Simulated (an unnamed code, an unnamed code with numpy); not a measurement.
Records of electronic-structure calculations.

```
Carriers in AcClO
1.0
     4.25000    0.00000    0.00000
     0.00000    4.25000    0.00000
     0.00000    0.00000    7.08000
Ac Cl O
2 2 2
Direct
  0.00000 0.50000 0.17617
  0.50000 0.00000 0.82383
  0.00000 0.50000 0.63305
  0.50000 0.00000 0.36695
  0.00000 0.00000 0.00000
  0.50000 0.50000 0.00000
# method: DFT LDA, scalar-relativistic, plane waves, PAW
# program: the unnamed code and the unnamed code with numpy post-processing
# settings of one run: cutoff 590 eV, 6×6×4 k-mesh, Gaussian occupations, smearing width 0.02 eV, PAW set dft+soft 2
# cost: 6 runs, 25 s in all on 1 × NVIDIA GB200 with 16 threads of Arm Neoverse V2, shared host (the runs of this entry)
# notes: The database entry behind the starting cell is an old determination (1949). The program’s warnings: stress SCF threshold loose. Semilocal functionals usually give gaps that are too small, and light masses that are too light along with them. Spin–orbit coupling is left out, which can shift and split bands of the heavier elements. The cell is held at the given size, where this functional leaves a pressure of -4.0 GPa; gaps, masses and elastic constants belong to that cell.
# gap: 4.315 eV, indirect
# valence-band maximum: k = (0, 0.22, -0.5)
# conduction-band minimum: k = (0, 0, 0)
# electron masses (mₑ): 0.455, 0.455, 0.756
# hole masses (mₑ): 1.1, 1.75, 2.82
# hole valleys: 4
# Seebeck coefficient at 300 K, n-type 1e19 cm⁻³ (x, y, z): -209, -209, -198 µV/K
# Seebeck coefficient at 300 K, p-type 1e19 cm⁻³ (x, y, z): 598, 598, 590 µV/K
```

[Launcher and loader lines and one remark on files are left out of these logs.]

[Logs are printed without paths, hosts, clocks, repeated set-up lines and the standing remarks that a program may print on its own settings, such as how far it seeks lower states.]

[Hosts, paths, dates, database ids (printed as entryN), source tags and the programs' standing remarks are cut or masked in the printed files.]
